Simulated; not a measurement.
# One crystal, many levels of theory: ZnIn2S4 (Fd-3m), part 2 of 2

Aim: the gap of ZnIn2S4 (Fd-3m) at several levels of theory on one structure, with the time that each takes.

Density functionals, hybrids and G0W0, plane waves, PAW. Known limits of the many-body steps: finite bands, screening cutoff and k mesh; no spin-orbit coupling in G0W0; d shells not analysed; screening cutoff under 40 eV in some runs.

So far. Step 5 (PBE0 on the 2×2×2 mesh): Over mesh and listed points the gap is 3.166 eV, from k = (0.300, 0.300, 0.600) to k = Γ. The least direct gap found is 3.295 eV, at k = Γ. On the 2×2×2 mesh alone the same run gives 3.216 eV, so that mesh misses an edge of PBE0: 3.216 − 3.166 = +0.050 eV. PBE0 against HSE06: 3.166 − 2.480 = +0.686 eV, with the same mesh, files and cutoff, and both edges at the same k points.

In doubt: masses and optical values from hybrid runs of this build are listed as unsure (steps 7, 8), which bears on the screening that GW takes from such a start.

### 7. G0W0@HSE06, 2×2×2 mesh, 999 empty bands, screening to 130 eV

This step: G0W0 on HSE06, plane waves, PAW.

input.yaml

```yaml
crystal:
  lattice:
    - [0.0, 5.295, 5.295]
    - [5.295, 0.0, 5.295]
    - [5.295, 5.295, 0.0]
  atoms:
    - { symbol: Zn, position: [0.5, 0.5, 0.5] }
    - { symbol: Zn, position: [0.75, 0.75, 0.75] }
    - { symbol: In, position: [0.125, 0.125, 0.125] }
    - { symbol: In, position: [0.625, 0.125, 0.125] }
    - { symbol: In, position: [0.125, 0.125, 0.625] }
    - { symbol: In, position: [0.125, 0.625, 0.125] }
    - { symbol: S, position: [0.3710358026, 0.3710358026, 0.3710358026] }
    - { symbol: S, position: [0.3631074077, 0.8789641974, 0.8789641974] }
    - { symbol: S, position: [0.3710358026, 0.3710358026, 0.8868925923] }
    - { symbol: S, position: [0.8789641974, 0.3631074077, 0.8789641974] }
    - { symbol: S, position: [0.8868925923, 0.3710358026, 0.3710358026] }
    - { symbol: S, position: [0.8789641974, 0.8789641974, 0.8789641974] }
    - { symbol: S, position: [0.3710358026, 0.8868925923, 0.3710358026] }
    - { symbol: S, position: [0.8789641974, 0.8789641974, 0.3631074077] }
kpoints:
  mp_grid: { grid: [2, 2, 2] }
hamiltonian:
  xc: hse06
scf:
  occupations: { method: fixed }
gw:
  n_empty_bands: 999
  ecut_chi: 130.0
  qp_bands: [v4, c4]
  qp_kpoints: band_edges
  screening: { model: contour_deformation }
```

The run is started by

```bash
dft run input.yaml --threads 3 --pin off --max-ram 92160MiB --backend cuda --events-out ev --progress --plain --runs-dir out --devices 1 --max-vram 13GiB
```

Numbers of over 12 decimals in the logs are rounded to 6 here.

The log of the run:

```text
GPUs: using 1 of 1 available (devices: 1).
[...]
GPU FFT provider: cuFFT
GPU libraries: cuBLAS 13.8.2, cuFFT 12.4.0, cuSOLVER 12.3.4
Crystal: 14 atoms, lattice volume = 296.912 Å³
Basis set: ecut = 420 eV, 5817 PW (Γ)
Bands: 76, of which v1, the nominal top of the filled ones, is band 62 counted from 1 (61 counted from 0)
Symmetry: 48 space group operations
[...]
k-points: 3 of 8
[...]
0    65      8.7430    -9.0362    -3.6412   -12.7247  0.8140     8.7903     8.7903  root
     0    66      8.7430    -9.0362    -3.6412   -12.7247  0.8140     8.7903     8.7903  root
[...]
2    63     10.4798   -10.2951    -4.0789   -14.5019  0.8018    10.6079    10.6077  root
     2    64     10.4798   -10.2951    -4.0789   -14.5019  0.8018    10.6079    10.6077  root
     2    65     10.7974   -10.3948    -4.0881   -14.6350  0.7973    10.9497    10.9494  root
     2    66     10.7974   -10.3948    -4.0881   -14.6350  0.7973    10.9497    10.9494  root
[key lines of the parts left out:]
Free energy (F): -36275.092504 eV
Fermi energy:    6.039819 eV
```

Elapsed: 77 s, on 1 × NVIDIA H100 80GB HBM3 (shared by 6 runs) with 3 threads of AMD EPYC 7R13 (Zen 3), shared host; peak memory 2.3 GiB.

Numbers from this step:

```yaml
bands_summed: 1061
rpa_eps_infinity_on_this_mesh_eigenvalues: 6.658, 6.658, 6.658
plane_waves_in_the_screening_matrix: 965
g0w0_gap_over_the_corrected_points: 2.844 eV
k_of_the_valence_top: 0, 0, -0.5
k_of_the_conduction_bottom: 0, 0, 0
starting_gap_on_the_mesh: 2.524 eV
z_at_the_valence_top: 0.7785
z_at_the_conduction_bottom: 0.8115
least_direct_g0w0_gap_over_the_corrected_points: 2.924 eV
```

Over all 3 irreducible mesh points the G0W0 gap is 2.844 eV, from k = (0.000, 0.000, -0.500) to k = Γ. The HSE06 gap of this run on the mesh is 2.524 eV. The two states that bound the G0W0 gap lie that far apart at the start, so the correction of the gap is 2.844 − 2.524 = +0.320 eV. G0W0@HSE06 against G0W0@LDA with 1061 bands: 2.844 − 2.130 = +0.714 eV, with the same mesh, files and cutoffs, and both edges at the same k points.

### 8. G0W0@PBE0, 2×2×2 mesh, 999 empty bands, screening to 130 eV

This step: G0W0 on PBE0, plane waves, PAW.

Changes to input.yaml since step 7:

```diff
@@ -23,3 +23,3 @@
 hamiltonian:
-  xc: hse06
+  xc: pbe0
 scf:
```

The log of the run:

```text
GPUs: using 1 of 1 available (devices: 1).
[...]
GPU FFT provider: cuFFT
GPU libraries: cuBLAS 13.8.2, cuFFT 12.4.0, cuSOLVER 12.3.4
Crystal: 14 atoms, lattice volume = 296.912 Å³
Basis set: ecut = 420 eV, 5817 PW (Γ)
Bands: 76, of which v1, the nominal top of the filled ones, is band 62 counted from 1 (61 counted from 0)
Symmetry: 48 space group operations
[...]
k-points: 3 of 8
[...]
0    65      9.0747    -9.0034    -3.5659   -12.3647  0.8266     8.8705     8.8701  root
     0    66      9.0747    -9.0034    -3.5659   -12.3647  0.8266     8.8705     8.8701  root
[...]
2    63     10.8290   -10.2707    -3.9881   -14.1349  0.8152    10.7053    10.7052  root
     2    64     10.8290   -10.2707    -3.9881   -14.1349  0.8152    10.7053    10.7052  root
     2    65     11.1593   -10.3615    -3.9923   -14.2438  0.8113    11.0494    11.0492  root
     2    66     11.1593   -10.3615    -3.9923   -14.2438  0.8113    11.0494    11.0492  root
[key lines of the parts left out:]
Free energy (F): -36274.001876 eV
Fermi energy:    5.664651 eV
```

The job ended after 70 s (1 × NVIDIA H100 80GB HBM3 (shared by 6 runs) with 3 threads; peak memory 2.3 GiB).

This step gave:

* bands summed: 1061
* RPA ε∞ on this mesh (eigenvalues): 5.905, 5.905, 5.905
* plane waves in the screening matrix: 965
* G0W0 gap over the corrected points: 3.041 eV
* k of the valence top: 0, 0, -0.5
* k of the conduction bottom: 0, 0, 0
* starting gap on the mesh: 3.216 eV
* Z at the valence top: 0.7932
* Z at the conduction bottom: 0.8235
* least direct G0W0 gap over the corrected points: 3.123 eV

Over all 3 irreducible mesh points the G0W0 gap is 3.041 eV, from k = (0.000, 0.000, -0.500) to k = Γ. The PBE0 gap of this run on the mesh is 3.216 eV. The two states that bound the G0W0 gap lie that far apart at the start, so the correction of the gap is 3.041 − 3.216 = −0.175 eV. G0W0@PBE0 against G0W0@HSE06 with 1061 bands: 3.041 − 2.844 = +0.197 eV, with the same mesh, files and cutoffs, and both edges at the same k points. The program's warnings for this run: coarse exchange mesh.

### 9. All levels together

Each gap is the least one over the points named; times are wall times on shared hosts, not benchmarks. A G0W0 time includes the run's own self-consistent start. Runs with listed points see these and the mesh alone, so an edge that moves elsewhere is missed. Rows marked * are further runs, not shown as steps, whose inputs differ from the G0W0 step on the same start in the columns given; solver thresholds can differ too. Rows marked ? have an edge level that the program doubts.

| level | mesh | files, cutoff | bands summed, screening | points | gap (eV) | valence top | conduction bottom | least direct gap (eV) | time |
| --- | --- | --- | --- | --- | --- | --- | --- | --- | --- |
| LDA | 4×4×4 | soft_2 PAW, 420 eV | - | mesh and path | 1.109 | (0.300, 0.300, 0.600) | Γ | 1.218 | 8.3 s |
| LDA+SOC | 4×4×4 | soft_2 PAW, 420 eV | - | mesh and listed points | 1.111 | (0.300, 0.300, 0.600) | Γ | 1.200 | 9.2 s |
| HSE06 | 2×2×2 | soft_2 PAW, 420 eV | - | mesh and listed points | 2.480 | (0.300, 0.300, 0.600) | Γ | 2.596 | 39 s |
| PBE0 | 2×2×2 | soft_2 PAW, 420 eV | - | mesh and listed points | 3.166 | (0.300, 0.300, 0.600) | Γ | 3.295 | 27 s |
| G0W0@LDA*? | 2×2×2 | soft_2 PAW, 420 eV | 226, 39 eV | all 3 irreducible mesh points | 2.157 | (0.000, 0.000, -0.500) | Γ | 2.198 | 12 s |
| G0W0@LDA* | 2×2×2 | soft_2 PAW, 420 eV | 526, 78 eV | all 3 irreducible mesh points | 2.150 | (0.000, 0.000, -0.500) | Γ | 2.213 | 17 s |
| G0W0@LDA | 2×2×2 | soft_2 PAW, 420 eV | 1061, 130 eV | all 3 irreducible mesh points | 2.130 | (0.000, 0.000, -0.500) | Γ | 2.201 | 17 s |
| G0W0@HSE06 | 2×2×2 | soft_2 PAW, 420 eV | 1061, 130 eV | all 3 irreducible mesh points | 2.844 | (0.000, 0.000, -0.500) | Γ | 2.924 | 77 s |
| G0W0@PBE0 | 2×2×2 | soft_2 PAW, 420 eV | 1061, 130 eV | all 3 irreducible mesh points | 3.041 | (0.000, 0.000, -0.500) | Γ | 3.123 | 70 s |

### 10. Results

```yaml
lda_over_mesh_and_path: 1.109 eV
lda_soc_over_mesh_and_listed_points: 1.111 eV
hse06_over_mesh_and_listed_points: 2.480 eV
pbe0_over_mesh_and_listed_points: 3.166 eV
g0w0_lda_1061_bands_2x2x2_over_all_3_irreducible_mesh_points: 2.130 eV
g0w0_hse06_over_all_3_irreducible_mesh_points: 2.844 eV
g0w0_pbe0_over_all_3_irreducible_mesh_points: 3.041 eV
known_limits: finite bands, screening cutoff and k mesh; no spin-orbit coupling in G0W0; d shells not analysed; screening cutoff under 40 eV in some runs
```

The rows run from 1.109 eV (LDA) to 3.166 eV (PBE0). They differ in mesh, bands and screening cutoff of G0W0 and the points over which the gap was sought as well as in level, so only pairs that share these are like for like. LDA+SOC against LDA: 1.111 − 1.109 = +0.002 eV, with the same mesh, set of files (read in its fully relativistic form for the spin-orbit run) and cutoff, and both edges at the same k points. The spin-orbit run sees mesh and listed points alone, so its gap is an upper bound: the coupling can move an edge off these points, and the change over the zone, its sign included where it is small, is not known. PBE0 against HSE06: 3.166 − 2.480 = +0.686 eV, with the same mesh, files and cutoff, and both edges at the same k points. G0W0@HSE06 against G0W0@LDA with 1061 bands: 2.844 − 2.130 = +0.714 eV, with the same mesh, files and cutoffs, and both edges at the same k points. G0W0@PBE0 against G0W0@HSE06 with 1061 bands: 3.041 − 2.844 = +0.197 eV, with the same mesh, files and cutoffs, and both edges at the same k points. G0W0@LDA (1061 bands, 2×2×2) moves the gap of its own start on the mesh by 2.130 − 1.124 = +1.006 eV, between the same two levels. Over mesh and path, LDA puts the valence top at k = (0.300, 0.300, 0.600), where no G0W0 correction was computed. The G0W0 gap over the whole zone is therefore not known from this run; at its settings it can only be equal to or under the 2.130 eV found, and no correction is carried over from another point. For the start itself the gap is 1.109 eV over mesh and path and 1.124 eV on the mesh of the G0W0 run, in runs that differ in mesh (4×4×4 and 2×2×2). G0W0@HSE06 moves the gap of its own start on the mesh by 2.844 − 2.524 = +0.320 eV, between the same two levels. Over mesh and listed points, HSE06 puts the valence top at k = (0.300, 0.300, 0.600), where no G0W0 correction was computed. The G0W0 gap over the whole zone is therefore not known from this run; at its settings it can only be equal to or under the 2.844 eV found, and no correction is carried over from another point. For the start itself the gap is 2.480 eV over mesh and listed points and 2.524 eV on the mesh of the G0W0 run. G0W0@PBE0 moves the gap of its own start on the mesh by 3.041 − 3.216 = −0.175 eV, between the same two levels. Over mesh and listed points, PBE0 puts the valence top at k = (0.300, 0.300, 0.600), where no G0W0 correction was computed. The G0W0 gap over the whole zone is therefore not known from this run; at its settings it can only be equal to or under the 3.041 eV found, and no correction is carried over from another point. For the start itself the gap is 3.166 eV over mesh and listed points and 3.216 eV on the mesh of the G0W0 run. What spin-orbit coupling does to the G0W0 levels was not computed, so no sum with the G0W0 gap is formed. For G0W0@LDA: from 226 bands and 39 eV to 1061 bands and 130 eV the gap moves by 2.130 − 2.157 = −0.027 eV (rung by rung 2.157, 2.150, 2.130 eV); bands and screening cutoff rise together, so their parts are not told apart. An edge row is in doubt in the run with 226 bands, so no limit is drawn and it is not known. The other G0W0 rows are shown at one basis each (1061 bands), so their distance from the limit is not known here. For G0W0@PBE0: the program's warnings for this run: coarse exchange mesh. The G0W0 runs are scalar-relativistic. One-shot GW is known to converge slowly in bands for compounds with shallow d shells. The cell holds In and Zn; the filling of the d shell and its place against the gap were not analysed here. No pair of G0W0 runs that differ in the mesh alone is shown (2×2×2 is a supercell whose nearest images lie 15 Å apart), so the error from the mesh is not known here. G0W0@LDA runs of this series with other atomic data on the same mesh, not shown as steps, give 2.132 eV (hard PAW, 710 eV, 1567 bands, screening to 169 eV); where bands and cutoffs differ too, the part of the files is not isolated. A screening cutoff under 40 eV is crude: G0W0@LDA with 226 bands at 39 eV.

[Paths, hosts, dates, memory and timing lines, banners, echoed tables and standing remarks are left out of the program output.]

[Logs are printed without paths, hosts, clocks, repeated set-up lines and the standing remarks that a program may print on its own settings, such as how far it seeks lower states.]

[Runs of the session that timed out or met a known fault of the program may be left out.]

[Cells called generated may have been cut or substituted from an entry of the Crystallography Open Database or the Materials Project.]

[Hosts, paths, dates, database ids (printed as entryN), source tags and the programs' standing remarks are cut or masked in the printed files.]

[Where an RPA ε∞ is given, it is that of the G0W0 mesh and is not shown converged in it. Names of k-points follow the symmetry that the program found, which can be lower than the space group named. Band edges on a path are those of the sampled points; other points can move an edge, and change direct to indirect where valleys lie close.]

[Hybrid gaps are those of their k-mesh and are not shown converged in it.]
